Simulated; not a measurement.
# Charge state −1 of Co_Al in AlN (F-43m), part 2 of 2

One charge state (−1) of a substitutional impurity in AlN (F-43m), run in a cell of 54 host atoms with 1 Al taken out and 1 Co put in.

Plane-wave PAW DFT, r2SCAN; relaxation and single points of a defect supercell at fixed charge in a uniform background.

So far: The starting structure; Relaxation, r2SCAN.

**3. Levels and charges at this geometry**

Level of this step: plane-wave PAW DFT, r2SCAN; single point of a charged defect supercell on the structure relaxed with r2SCAN; PAW set soft_1.

The relaxed structure is kept and the sampling changed to a 2×2×2 shifted mesh. This run also reports how far each state near the gap is spread, and the spin density at the nuclei.

The sampling is now a 2×2×2 shifted mesh.

The input, qm1_M3.point/input.yaml:

```yaml
crystal:
  checkpoint: "../qm1_M3.relax.run"
  host: checkpoint
total_charge: -1
basis:
  ecutwfc: 500
  xc_grid: 2
hamiltonian:
  xc: r2scan
  pseudopotentials: { kind: paw, paw: { folder: soft_1 } }
kpoints:
  mp_grid: { grid: [2, 2, 2], shift: [0.5, 0.5, 0.5] }
magnetization:
  spin_polarized: true
  initial_magnetization: 3
  spin_locking: { lock_magnetization: hard }
scf:
  occupations: { method: fermi_dirac, width: 0.01 }
  max_iter: 100
output:
  forces: true
  eigenvalues: true
  charged_corrections:
    epsilon: 4.64
    static_epsilon: 8.51
    defect_position: [0.333333, 0.666667, 0.666667]
  eigenstates: { localisation: true }
  populations: true
  efg: {}
checkpoint:
  read: "../qm1_M3.relax.run"
  write: "../qm1_M3.point.run"
  compress: false
  write_wavefunctions: false
  write_every: 100000
```

Launch:

```console
$ dft run input.yaml --threads 4 --pin off --max-ram 7536MiB --backend cpu --events-out ev --progress --plain --runs-dir out
```

Numbers of over 12 decimals in the logs are rounded to 6 here.

Output:

```text
[...]
crystal.checkpoint: the structure is that of <dir>, a `relax` run, at its step 5: its result, under r2scan at a charge of -1 e; 54 atoms read, 1 with a starting moment; crystal.structure_sha256 for this input is
[...]
Crystal: 54 atoms, lattice volume = 563.102 Å³
Basis set: ecut = 500 eV, 14331 PW (Γ), exchange–correlation on 144×144×144 points (8 copies of the dense FFT grid, shifted against one another)
Bands: 171, of which v1, the nominal top of the filled ones, is band 116 counted from 1 (115 counted from 0)
Symmetry: 1 space group operations
[...]
k-points: 4 of 8 (time reversal used)
[...]
Stability of the state it starts from, as read at its close in the collinear treatment: not read, because the mixer in use, unlike msr1, does not test its closes by its own steps (another_mixer); its run was given moments
Starting moments: Σ|m| = 3 μB on 1 of 54 sites; this step starts from the density that it was given
[...]
SCF iter   9: F=-29645.637251 eV  HF=-29645.637251 eV  |F-HF|=4.29e-8  |Δ(HF+E_count)|=   1.55e-7  Δρ=2.23e-6 (↑2.21e-6 ↓2.23e-6)  dr2=6.18e-8  dr2_τ=7.77e-10  dr2_m=4.97e-10  M=3.000 μB ∫|m|=3.035 μB  ethr=4.33e-11  ⟨swp⟩=13.6  Hψ=6970  notcnv=0
SCF 1 converged in 9 iterations: F = -29645.637251 eV  dr2 = 6.18e-8
[...]
this state was not tested for a lower state beside it, because the mixer in use, unlike msr1, does not test its closes by its own steps (another_mixer; see scf.mixing.algorithm and scf.lower_state_search)
SCF converged after 9 iterations
Magnetization: 3.0000 μB (117.0000 up, 114.0000 down)
Absolute magnetization: 3.0316 μB (∫|ρ↑−ρ↓|, with the PAW one-centre terms)
[...]
Per-site moments (μB) at R_I (Å): [(4.4768032272084265e-5, 0.779082), (3.870251438731451e-5, 0.781212), (4.4238845630001026e-5, 0.778866), [... 51 left out ...]
Free energy (F): -29645.637251 eV
[...]
Internal energy: -29645.637251 eV  (E = F + TS)
E sigma→0 (E₀):  -29645.637251 eV
Fermi energy:    9.772680 (↑ 9.783359, ↓ 9.772680) eV
[...]
--- Forces (eV/Å), atoms counted from 1 ---
  atom   1  Al     0.03395833     0.04286975     0.03821842
  atom   2  N     -0.04243551    -0.03933905    -0.03785048
  [... 10 atoms left out ...]
  atom  13  Al     0.05407662     0.00976237     0.02189499
  [... 3 atoms left out ...]
  atom  17  Al     0.03205107     0.03534531     0.04109908
  atom  18  N     -0.04752546     0.01388813     0.01866092
  [... 6 atoms left out ...]
  atom  25  Al     0.01706617     0.04273179     0.03017612
  [... 3 atoms left out ...]
  atom  29  Al     0.04149330     0.02741040     0.04296882
  atom  30  N      0.00312878    -0.04090342     0.01080700
  [... 3 atoms left out ...]
  atom  34  N      0.01092590     0.01262263    -0.04289769
  atom  35  Co     0.02583149     0.00989838     0.01900208
  atom  36  N     -0.08864001    -0.08503790    -0.08493578
  [... 10 atoms left out ...]
  atom  47  Al     0.02513422     0.03606158     0.02020804
  [... 7 atoms left out ...]
  max |Σ_I F_I| component: 1.15e-2 eV/Å
--- PAW observables at the nuclei: V_zz in 10²¹ V/m², potentials from the cell's mean, atoms counted from 1 ---
  [... 24 lines on atoms farther from the defect left out ...]
  atom  13  Al V_zz =    -1.033905   η = 0.3066   by run symmetry: allowed
            electrostatic potential = -1231.111816 V   contact ρ = 10108.346683 e/Å³   contact ρ_s (e/Å³): all electrons +0.024347, valence +0.023726
  [... 6 lines on atoms farther from the defect left out ...]
  atom  17  Al V_zz =    -0.922950   η = 0.2601   by run symmetry: allowed
[...]
atom  18  N  V_zz =    +0.338794   η = 0.0518   by run symmetry: allowed
[...]
atom  25  Al V_zz =    -1.023681   η = 0.3270   by run symmetry: allowed
[...]
atom  29  Al V_zz =    -0.916196   η = 0.2788   by run symmetry: allowed
[...]
atom  30  N  V_zz =    +0.335582   η = 0.0524   by run symmetry: allowed
[...]
atom  34  N  V_zz =    +0.339233   η = 0.0471   by run symmetry: allowed
[...]
atom  35  Co V_zz =    +0.023567   η = 0.1623   by run symmetry: allowed
[...]
atom  36  N  V_zz =    +0.368220   η = 0.0046   by run symmetry: allowed
[...]
atom  47  Al V_zz =    -1.021739   η = 0.3294   by run symmetry: allowed
[...]
--- Charged-cell corrections in eV (Makov–Payne, q = -1.000 e, ε = 4.640 of the electrons, 8.510 with the ions) ---
[...]
E_corr1          = +0.542727  (monopole, q²α_M/2εL)
  F Makov-Payne    = n/a  (the rows are of the electrons' constant alone; dft place-levels tells what screens the charge)
[...]
--- Band table (eV; the first three rows and the last of 8) ---
[...]
[... further k-points left out ...]
--- Löwdin populations: 54 sites ---
  site symbol       q [e]    m [muB]
     0     Al      1.8998    -0.0001
     1      N      6.0529     0.0001
  [... 10 atoms left out ...]
    12     Al      1.9186     0.0054
  [... 3 atoms left out ...]
    16     Al      1.9176     0.0055
    17      N      6.0983     0.0984
  [... 6 atoms left out ...]
    24     Al      1.9186     0.0055
  [... 3 atoms left out ...]
    28     Al      1.9177     0.0055
    29      N      6.0982     0.0985
  [... 3 atoms left out ...]
    33      N      6.0983     0.0984
    34     Co     15.8138     2.4177
    35      N      6.0997     0.0960
  [... 10 atoms left out ...]
    46     Al      1.9187     0.0055
  [... 7 atoms left out ...]
  spilling = 0.008034 (of n_electrons = 231.000000)
```

The job ended after 2 min (4 threads of Arm Neoverse V1, shared host; peak memory 3.1 GiB; 7.8 min of CPU time).

The column dr2 measures how far the density is from self-consistency, as an energy; F and HF (Harris–Foulkes) agree once it is small.

Under r2SCAN at a 2×2×2 shifted mesh the largest force component on this structure is 0.09 eV/Å.

From eigenstates.tsv, first k-point; energies on the run's zero. The participation number counts the atoms that a state is spread over, of 54; bands count from 0.

```
spin  band  energy (eV)  occupation  participation  largest share on  share
down   108        6.572        1.00           24.6               N30   0.11
down   109        6.574        1.00           24.5               N18   0.10
down   110        6.739        1.00           28.9               N30   0.07
down   111        6.740        1.00           28.6               N18   0.07
down   112        8.813        1.00            1.5              Co35   0.82
down   113        8.814        1.00            1.5              Co35   0.82
down   114       10.987        0.00            2.6              Co35   0.62
down   115       11.060        0.00            2.6              Co35   0.61
down   116       11.061        0.00            2.6              Co35   0.61
down   117       12.064        0.00           44.6              Co35   0.05
down   118       12.130        0.00           44.5              Co35   0.06
  up   111        6.652        1.00           30.1               N38   0.05
  up   112        7.649        1.00            2.0              Co35   0.70
  up   113        7.650        1.00            2.0              Co35   0.70
  up   114        8.078        1.00            4.2              Co35   0.41
  up   115        8.287        1.00            4.7              Co35   0.37
  up   116        8.288        1.00            4.7              Co35   0.37
  up   117       11.963        0.00           49.2              Al37   0.03
  up   118       12.027        0.00           48.9              Al27   0.03
  up   119       12.028        0.00           48.9              Al15   0.03
  up   120       12.126        0.00           53.5               N10   0.02
  up   121       12.808        0.00           47.7              Al11   0.03
```

Under r2SCAN at the first k-point of a 2×2×2 shifted mesh, the highest filled state is spin down, spread over 1 of 54 atoms, and the lowest empty one, 2.17 eV above it, is spin down, spread over 3 of 54 atoms.

Valence electrons by atom (Löwdin), nearest atoms first, with the excess over far atoms of the same element, which can also hold differences between inequivalent host sites (the log counts sites from 0):

```
atom  distance from the centre (Å)  electrons  excess
Co35                          0.01     15.814       -
 N30                          1.99      6.098   0.041
 N18                          2.00      6.098   0.041
 N34                          2.00      6.098   0.041
 N36                          2.01      6.100   0.042
Al29                          3.08      1.918   0.018
Al25                          3.08      1.919   0.019
Al47                          3.08      1.919   0.019
```

The largest moments in the atoms' spheres: Co35 2.23, N30 0.06, N34 0.06, N18 0.06, N36 0.06, N20 0.01 μB.

Contact couplings A = (2/3) μ0 ge μB gN μN ρs / (2S h), for each element's most abundant magnetic isotope:

```csv
atom,isotope,distance from the centre (Å),contact spin density (e/Å³),A (MHz)
Co35,59Co,0.01,-1.43,-74.7
N36,14N,2.01,0.269,4.3
N18,14N,2.00,0.268,4.3
N34,14N,2.00,0.267,4.3
N30,14N,1.99,0.267,4.3
Al29,27Al,3.08,0.0260,1.5
Al33,27Al,3.08,0.0258,1.5
Al17,27Al,3.08,0.0256,1.5
Al25,27Al,3.08,0.0248,1.4
Al21,27Al,3.09,0.0248,1.4
```

From the caveats of place-levels on the r2SCAN run of this state at a 2×2×2 shifted mesh, each cut to its opening words:

- charge −1 (3 μB): its alignment with the host at atomic sites is doubtful: the mean over the far sites moves by +0.1713 eV from their farther parts to their nearer, more than [...]
- charge −1 (3 μB): flagged: stability check not made

**4. Results**

- charge: −1
- total moment: 3.00 μB, locked in the input
- energy gained in the first finished relaxation of this state as set up: 2.12 eV, from the randomly displaced start
- largest displacement from the ideal sites: 0.11 Å
- neighbours of Co35: N 2.00, N 2.00, N 2.00, N 2.00, Al 3.08, Al 3.08, Al 3.08, Al 3.08, Al 3.08, Al 3.08, Al 3.08, Al 3.08, Al 3.08, Al 3.08 Å
- correction by place-levels, image charge and alignment (r2SCAN): 0.13 eV
- move of Co35 off its site: 0.00 Å
- highest filled state at the first k-point: spin down, spread over 1 of 54 atoms
- lowest empty state at the first k-point: 2.17 eV above it, spin down, spread over 3 of 54 atoms
- largest moment in an atom's sphere: 2.23 μB on Co35
- largest contact hyperfine coupling: -75 MHz (59Co, Co35)

In words: At charge −1 the cell relaxes by 2.12 eV from its start (a figure that depends in part on that start) in its first finished relaxation; after the last one (r2SCAN) atoms stand up to 0.11 Å from the ideal sites; at the first k-point the highest filled state is spread over 1 of 54 atoms and the lowest empty one lies 2.17 eV above it. place-levels (r2SCAN) holds charge −1 at 3 μB (lowest) and 1 μB (0.83 eV over the lowest), and puts (0/−1) at 2.08 eV and (−1/−2) at 4.21 eV (with band filling) above the valence top, with a gap of 3.92 eV. The energy fell by 2.119 eV from the randomly displaced start; against the sites as typed, N36 ends farthest off, by 0.11 Å, once the mean shift is taken out. Against a neutral run at the same places, place-levels reads the difference in charge as narrow (1.05 Å where it is widest against the cell, wide from 1.31 Å); the carrier so read can be that of either run. What this leaves open: r2SCAN makes the gap too small and tends to spread out bound carriers.

[Logs are printed without paths, hosts, clocks, repeated set-up lines and the standing remarks that a program may print on its own settings, such as how far it seeks lower states.]

[Hosts, paths, dates, database ids (printed as entryN), source tags and the programs' standing remarks are cut or masked in the printed files.]

[A defect's name tells the site on which it was built; relaxed atoms can leave that site.]

[For some hosts the program warned that the k-mesh of the response run may be too coarse for force constants and the static dielectric constant; such warnings are not shown here.]
